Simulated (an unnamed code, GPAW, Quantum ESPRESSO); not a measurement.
# Simulated XPS, UPS and emission spectra of NbP, part 7 of 9

Aim: the valence spectrum of NbP from He I to hard X-rays, and which orbitals make each feature.

unnamed code, Quantum ESPRESSO 7.5 and GPAW 26.7.0; DFT, PBE, plane-wave PAW, default files, scalar-relativistic (the session's first sound run).

So far. Step 6 (The same cell in Quantum ESPRESSO): The run ends at a pressure of -1.36 GPa, with forces up to 0.012 eV/Å. Step 9 (Quantum ESPRESSO: bands): Of the bands kept, 2 cross the Fermi level on this path.

**10. GPAW, plane waves**

This step: DFT, PBE, PAW datasets of GPAW, plane waves, scalar-relativistic (GPAW 26.7.0).

GPAW, with its own PAW datasets and plane waves, is a further check on the main run's cell.

run.py

```python
import json
import numpy as np
from ase import Atoms
from ase.parallel import paropen
from gpaw import GPAW, PW, FermiDirac, Mixer, MixerDif, setup_paths

atoms = Atoms(['Nb', 'Nb', 'P', 'P'],
              cell=[[-1.674923, 1.674923, 5.740108], [1.674923, -1.674923, 5.740108], [1.674923, 1.674923, -5.740108]],
              scaled_positions=[[0.249881, 0.749881, 0.5], [0.499881, 0.499881, 0.0], [0.832748, 0.332748, 0.5], [0.082748, 0.082748, 0.0]],
              pbc=(True, True, True))
params = dict(mode=PW(420),
              xc='PBE',
              kpts={'size': (10, 10, 10), 'gamma': True},
              occupations=FermiDirac(0.02),
              nbands=-12,
              maxiter=200,
              txt='gs.txt')
atoms.calc = calc = GPAW(**params)
atoms.get_potential_energy()
ef = calc.get_fermi_level()
nk, ns = len(calc.get_ibz_k_points()), calc.get_number_of_spins()
out = dict(free=atoms.get_potential_energy(force_consistent=True), ef=ef, nel=calc.get_number_of_electrons(), cell=atoms.cell[:], frac=atoms.get_scaled_positions(wrap=False),
           eig=[[calc.get_eigenvalues(k, s) for k in range(nk)] for s in range(ns)], forces=atoms.get_forces(apply_constraint=False))
dense = calc.fixed_density(kpts={'size': (16, 16, 16), 'gamma': True}, txt='dos.txt')
out['eig_dense'] = [[dense.get_eigenvalues(k, s) for k in range(len(dense.get_ibz_k_points()))] for s in range(ns)]
dos = dense.dos(shift_fermi_level=False)
e = ef + np.arange(-30, 12, 0.05)
out['e'], out['dos'] = e - ef, dos.raw_dos(e, width=0.1)
kpts = [[0.0, 0.0, 0.0], [0.0, 0.0, 0.05], [0.0, 0.0, 0.1], [0.0, 0.0, 0.15], ..., [0.5, 0.5, -0.5]]  # list cut here
bands = calc.fixed_density(kpts=kpts, symmetry='off', txt='bands.txt', convergence={'bands': -3})
out['band_e'] = [[bands.get_eigenvalues(k, s) for k in range(len(kpts))] for s in range(ns)]
with paropen('out.json', 'w') as f:
    json.dump(out, f, default=lambda a: a.tolist())
```

Command:

```bash
$ OMP_NUM_THREADS=1 mpirun -n 4 gpaw python run.py > run.log
```

The log of the run:

```text
__  _  _
 | _ |_)|_||  |
 |__||  | ||/\| - 26.7.0

units:  Angstrom and eV
cores:  4
OpenMP: True

Versions:

Paths:

Git-hashes:

OMP_NUM_THREADS: 1

Environment variables:
  GPAW_CPUPY:          False
  GPAW_DEBUG:          False
  GPAW_MPI_BACKEND:    cgpaw
  GPAW_MPI_OPTIONS:    None
  GPAW_NO_C_EXTENSION: False
  GPAW_NO_GPU_MPI:     False
  GPAW_TRACE:          False
  GPAW_USE_GPUS:       False

Input parameters:
  mode=PW(ecut=420.0),
  kpts=MonkhorstPack(size=(10, 10, 10), gamma=True),
  maxiter=200,
  nbands=-12,
  occupations=Occupations(name='fermi-dirac', width=0.02, fixmagmom=False),
  xc=XC(name='PBE')

Diagonalizing LCAO Hamiltonian
Converting LCAO to pw mode

       Nb

        P

           Nb

       P

Atoms  # Å, Bohr magnetons
|   | symbol |         x |         y |        z |    initial magnetic moments |
|---|--------|-----------|-----------|----------|-----------------------------|
| 0 |     Nb |  1.674923 |  0.000000 | 2.868688 | ( 0.0000,  0.0000,  0.0000) |
| 1 |     Nb | -0.000000 |  0.000000 | 5.738742 | ( 0.0000,  0.0000,  0.0000) |
| 2 |      P | -0.000000 |  1.674923 | 3.820019 | ( 0.0000,  0.0000,  0.0000) |
| 3 |      P |  0.000000 | -0.000000 | 0.949965 | ( 0.0000,  0.0000,  0.0000) |

Unit cell  # Å
| periodic |         x |         y |         z |  lengths |     angles |
|----------|-----------|-----------|-----------|----------|------------|
|      yes | -1.674923 |  1.674923 |  5.740108 | 6.209636 | 148.703637 |
|      yes |  1.674923 | -1.674923 |  5.740108 | 6.209636 | 148.703637 |
|      yes |  1.674923 |  1.674923 | -5.740108 | 6.209636 |  44.847721 |

Number of symmetries: 4
Symmetry operations  # r_c * U_cc + t_c -> r_c
|   | kind |            matrix            |
|---|------|------------------------------|
| 0 |  σ   |  1, 1, 1,  0, 0,-1,  0,-1, 0 |
| 1 |  E   |  1, 0, 0,  0, 1, 0,  0, 0, 1 |
| 2 |  C2  |  0, 1, 0,  1, 0, 0, -1,-1,-1 |
| 3 |  σ   |  0, 0,-1,  1, 1, 1, -1, 0, 0 |

BZ-sampling:
  Number of BZ points: 1000
  Number of IBZ points: 171

  Monkhorst-Pack size: [10, 10, 10]
  Monkhorst-Pack shift: [0.05, 0.05, 0.05]

K-points  # in reciprocal-cell coordinates
|     |                                coordinates |     weight |
|-----|--------------------------------------------|------------|
|   0 | (  0.00000000,   0.00000000,   0.00000000) | 0.00100000 |
|   1 | (  0.10000000,  -0.10000000,  -0.10000000) | 0.00200000 |
|   2 | (  0.10000000,  -0.10000000,   0.00000000) | 0.00400000 |
|   3 | (  0.10000000,  -0.10000000,   0.10000000) | 0.00200000 |
|   4 | (  0.10000000,   0.00000000,  -0.10000000) | 0.00400000 |
|   5 | (  0.10000000,   0.00000000,   0.00000000) | 0.00400000 |
|   6 | (  0.10000000,   0.10000000,  -0.10000000) | 0.00200000 |
|   7 | (  0.20000000,  -0.20000000,  -0.20000000) | 0.00200000 |
|   8 | (  0.20000000,  -0.20000000,  -0.10000000) | 0.00400000 |
|   9 | (  0.20000000,  -0.20000000,   0.00000000) | 0.00400000 |
| ... |                                            |            |
| 170 | (  0.50000000,   0.50000000,   0.50000000) | 0.00100000 |

Plane wave coefficients: 1275
Cutoff: 420.0 eV

Spin-components: 1 (collinear spins)
Bands:           30
Projectors:      22
Spin-degeneracy: 2
Datatype:        complex128

  Storage: CPU
  Wave functions: 101_040_480 bytes (25_260_120 per core)
  Projectors: 80_832_384 bytes (20_208_096 per core)

Parallelization:
  kpt:    4
  domain: 1
  band:   1

Density:
  Valence electrons: 36.0
  Components: 1
  Grid points: [30 30 30]
  Charge: 0.0  # |e|

Potential:
  Grid points: [30 30 30]

species:
  Nb:
    name:    Niobium
    Z:       41.0
    valence: 13
    core:    28
    charge:  0.0  # [|e|]
    file:    Nb.PBE.gz
    compensation charges:
      type: gauss
      rc: 0.40  # [Å]
      lmax: 2
    cutoffs:
      filter: 2.35  # [Å]
      core: 1.51  # [Å]
    projectors
    | kind |    occ | energy [eV] | rcut [Å] |
    |------|--------|-------------|----------|
    |   4s |  2.000 |     -58.361 |    1.323 |
    |   5s |  1.000 |      -3.980 |    1.323 |
    |   4p |  6.000 |     -34.526 |    1.323 |
    |   5p |  0.000 |      -1.111 |    1.323 |
    |   4d |  4.000 |      -3.041 |    1.244 |
    |    d |        |      24.171 |    1.244 |

    Using partial waves for Nb as LCAO basis

  P:
    name:    Phosphorus
    Z:       15.0
    valence: 5
    core:    10
    charge:  0.0  # [|e|]
    file:    P.PBE.gz
    compensation charges:
      type: gauss
      rc: 0.30  # [Å]
      lmax: 2
    cutoffs:
      filter: 1.69  # [Å]
      core: 1.81  # [Å]
    projectors
    | kind |    occ | energy [eV] | rcut [Å] |
    |------|--------|-------------|----------|
    |   3s |  2.000 |     -13.968 |    0.953 |
    |   3p |  3.000 |      -5.506 |    0.953 |
    |    s |        |      13.244 |    0.953 |
    |    p |        |      21.705 |    0.953 |
    |    d |        |       0.000 |    0.953 |

    Using partial waves for P as LCAO basis

Reference energy: -226418.122896  # eV

eigensolver:
  PPCG
  Converge bands: occupied
  niter=2

density mixing:
  MSR1-Mixer
  Pratt-step length: 0.05
  Maximum mixing coefficient: 0.75
  Old densities: 10
  SVD Regularization: 0.005
  Good broyden scale: 1.0
  Trust region scale: 1.0
  Backstep threshold: 4.0
  History deletion threshold: 6.0
  Fourier metric: weight=20.0, sigma=0.015

occupation numbers:
  Fermi-Dirac:
    width: 0.0200  # eV

poisson solver:
  ecut: 3360.0  # eV

xc functional:
  name: PBE with 2 nearest neighbor stencil

convergence criteria:
- Maximum [total energy] change in last 3 cyles: 0.0005 eV / valence electron
- Maximum integral of absolute [dens]ity change: 0.0001 electrons / valence electron
- Maximum integral of absolute [eigenst]ate change: 4e-08 eV^2 / valence electron
maximum number of iterations: 200

SCF iterations
|iter     |      energy | eigst |  dens |
|---------|-------------|-------|-------|
|iter:   1|  -38.138590 | +0.27 |       |
|iter:   2|  -37.440381 | -1.82 | -0.94 |
|iter:   3|  -35.561076 | -0.68 | -0.99 |
|iter:   4|  -35.542362 | -2.64 | -1.60 |
|iter:   5|  -35.542457 | -3.03 | -1.89 |
|iter:   6|  -35.542258c| -4.18 | -2.72 |
|iter:   7|  -35.542320c| -5.18 | -3.28 |
|iter:   8|  -35.542227c| -5.76 | -3.21 |
|iter:   9|  -35.542228c| -7.26 | -3.94 |
|iter:  10|  -35.542228c| -8.11c| -4.57c|

Converged in 10 steps
Energy contributions relative to reference atoms: (reference = -226418.122896)

Energy contributions:
  Kinetic:          11.724830
  Coulomb:         -21.043606
  Zero:             -0.164605
  External:          0.000000
  Xc:              -26.058344
  Entropy:          -0.001005
  Spinorbit:         0.000000
  ----------------------------
  Free energy:     -35.542731
  Extrapolated:    -35.542228

dipole moment: (-9.895634, -11.396431, 19.826599)  # |e|*Ang

Fermi level: 10.654
Eigenvalues  # (at kpt = [0.000, 0.000, 0.000])
| band index |      eig [eV] | occ [0-2] |
|------------|---------------|-----------|
|          0 |       -44.312 |     2.000 |
|        ... |               |           |
|         10 |         4.503 |     2.000 |
|         11 |         7.642 |     2.000 |
|         12 |         8.425 |     2.000 |
|         13 |         8.425 |     2.000 |
|         14 |         8.532 |     2.000 |
|         15 |         8.949 |     2.000 |
|         16 |         9.299 |     2.000 |
|         17 |         9.299 |     2.000 |
|         18 |        11.488 |     0.000 |
|         19 |        12.253 |     0.000 |
|         20 |        13.295 |     0.000 |
|         21 |        13.781 |     0.000 |
|         22 |        13.781 |     0.000 |
|         23 |        14.045 |     0.000 |
|         24 |        14.714 |     0.000 |
|         25 |        14.714 |     0.000 |
|        ... |               |           |
|         29 |        20.778 |     0.000 |

No gap
No difference between direct/indirect transitions

Forces  # eV/Ang
|        x |       y |        z |
|----------|---------|----------|
|  0.00000 | 0.00000 |  0.00997 |  # Nb   0
| -0.00000 | 0.00000 |  0.01001 |  # Nb   1
| -0.00000 | 0.00000 | -0.00994 |  # P    2
|  0.00000 | 0.00000 | -0.00982 |  # P    3

  Forces:   0.169  #

Max RSS: 472.523  # MiB
```

Hardware: 4 MPI ranks of Arm Neoverse V2, shared host.

Numbers from this step:

```yaml
free_energy: -35.54 eV
fermi_energy: 10.65 eV
dos_at_the_fermi_level: 0.467 states/eV/cell
```

The electronic bands at the labelled points (eV, zero at the Fermi level; # counts the bands kept):

```csv
point,#7,#8,#9,#10,#11,#12,#13,#14
Γ,-2.12,-1.71,-1.36,-1.36,0.83,1.60,2.64,3.13
halfway,-3.12,-1.95,-0.69,-0.59,0.15,1.16,1.91,3.28
X,-2.85,-2.85,-0.43,-0.43,2.94,2.94,3.04,3.04
halfway,-2.87,-2.87,-0.42,-0.42,2.94,2.94,3.03,3.03
P,-2.89,-2.89,-0.41,-0.41,2.95,2.95,3.02,3.02
halfway,-2.77,-2.56,-0.88,-0.76,1.19,2.45,2.79,3.12
N,-2.30,-1.87,-1.50,-0.13,0.08,1.30,2.43,2.62
halfway,-1.80,-1.80,-1.62,-0.57,0.29,1.10,1.62,2.50
Γ,-2.12,-1.71,-1.36,-1.36,0.83,1.60,2.64,3.13
halfway,-2.40,-2.08,-0.91,-0.91,0.93,1.47,2.68,2.68
M,-2.65,-2.65,-0.54,-0.54,1.19,1.19,2.29,2.29
halfway,-2.61,-1.91,-1.57,0.04,0.31,1.22,2.10,2.68
S,-2.28,-2.18,-1.46,-0.14,0.12,1.62,2.37,2.66
jump to S0,-2.28,-2.18,-1.46,-0.14,0.12,1.62,2.37,2.66
halfway,-1.82,-1.61,-1.53,-0.70,0.32,0.97,1.63,2.50
Γ,-2.12,-1.71,-1.36,-1.36,0.83,1.60,2.64,3.13
jump to X,-2.85,-2.85,-0.43,-0.43,2.94,2.94,3.04,3.04
halfway,-2.84,-2.84,-0.44,-0.44,2.86,2.86,3.08,3.08
R,-2.82,-2.82,-0.47,-0.47,2.73,2.73,3.11,3.11
jump to G,-2.82,-2.82,-0.47,-0.47,2.73,2.73,3.11,3.11
halfway,-2.69,-2.68,-0.99,-0.99,1.67,1.67,2.32,2.32
M,-2.65,-2.65,-0.54,-0.54,1.19,1.19,2.29,2.29
```

The DOS has structure finer than the step of the table below, so its rows give means over 0.5 eV, whole bins alone (the curve runs from -13.8 to 5.85 eV). Peaks (eV: height): -10.25: 5, -5.25: 4.34, -2.85: 4.91, -0.65: 4.34, 2.95: 4.79, 3.85: 4.35, 4.75: 3.09.

DOS against E, zero at the Fermi level; means over each step:

```csv
E (eV),DOS (states/eV/cell)
-13.5,0
-13.0,0.00260
-12.5,0.198
-12.0,0.469
-11.5,0.752
-11.0,1.28
-10.5,3.24
-10.0,2.05
-9.5,0
-9.0,0
-8.5,0
-8.0,0
-7.5,0
-7.0,0
-6.5,0.0269
-6.0,1.03
-5.5,2.57
-5.0,2.68
-4.5,1.61
-4.0,2.59
-3.5,2.98
-3.0,3.71
-2.5,4.16
-2.0,2.29
-1.5,1.74
-1.0,3.11
-0.5,3.18
0.0,0.644
0.5,1.66
1.0,2
1.5,2.47
2.0,2.49
2.5,3.36
3.0,4.29
3.5,3.16
4.0,4.06
4.5,2.84
5.0,1.74
5.5,1.79
```

(Continued in part 8 of 9.)

[Logs are printed without paths, hosts, clocks, repeated set-up lines and the standing remarks that a program may print on its own settings, such as how far it seeks lower states.]

[Hosts, paths, dates, database ids (printed as entryN), source tags and the programs' standing remarks are cut or masked in the printed files.]

[Maps of the electrostatic potential energy from the unnamed code leave out the sawtooth potential of an applied field or a dipole correction, so their vacuum need not be flat; work functions include it.]

[Peak lists hold at most the 14 tallest peaks of each spectrum; further lines can be left out.]
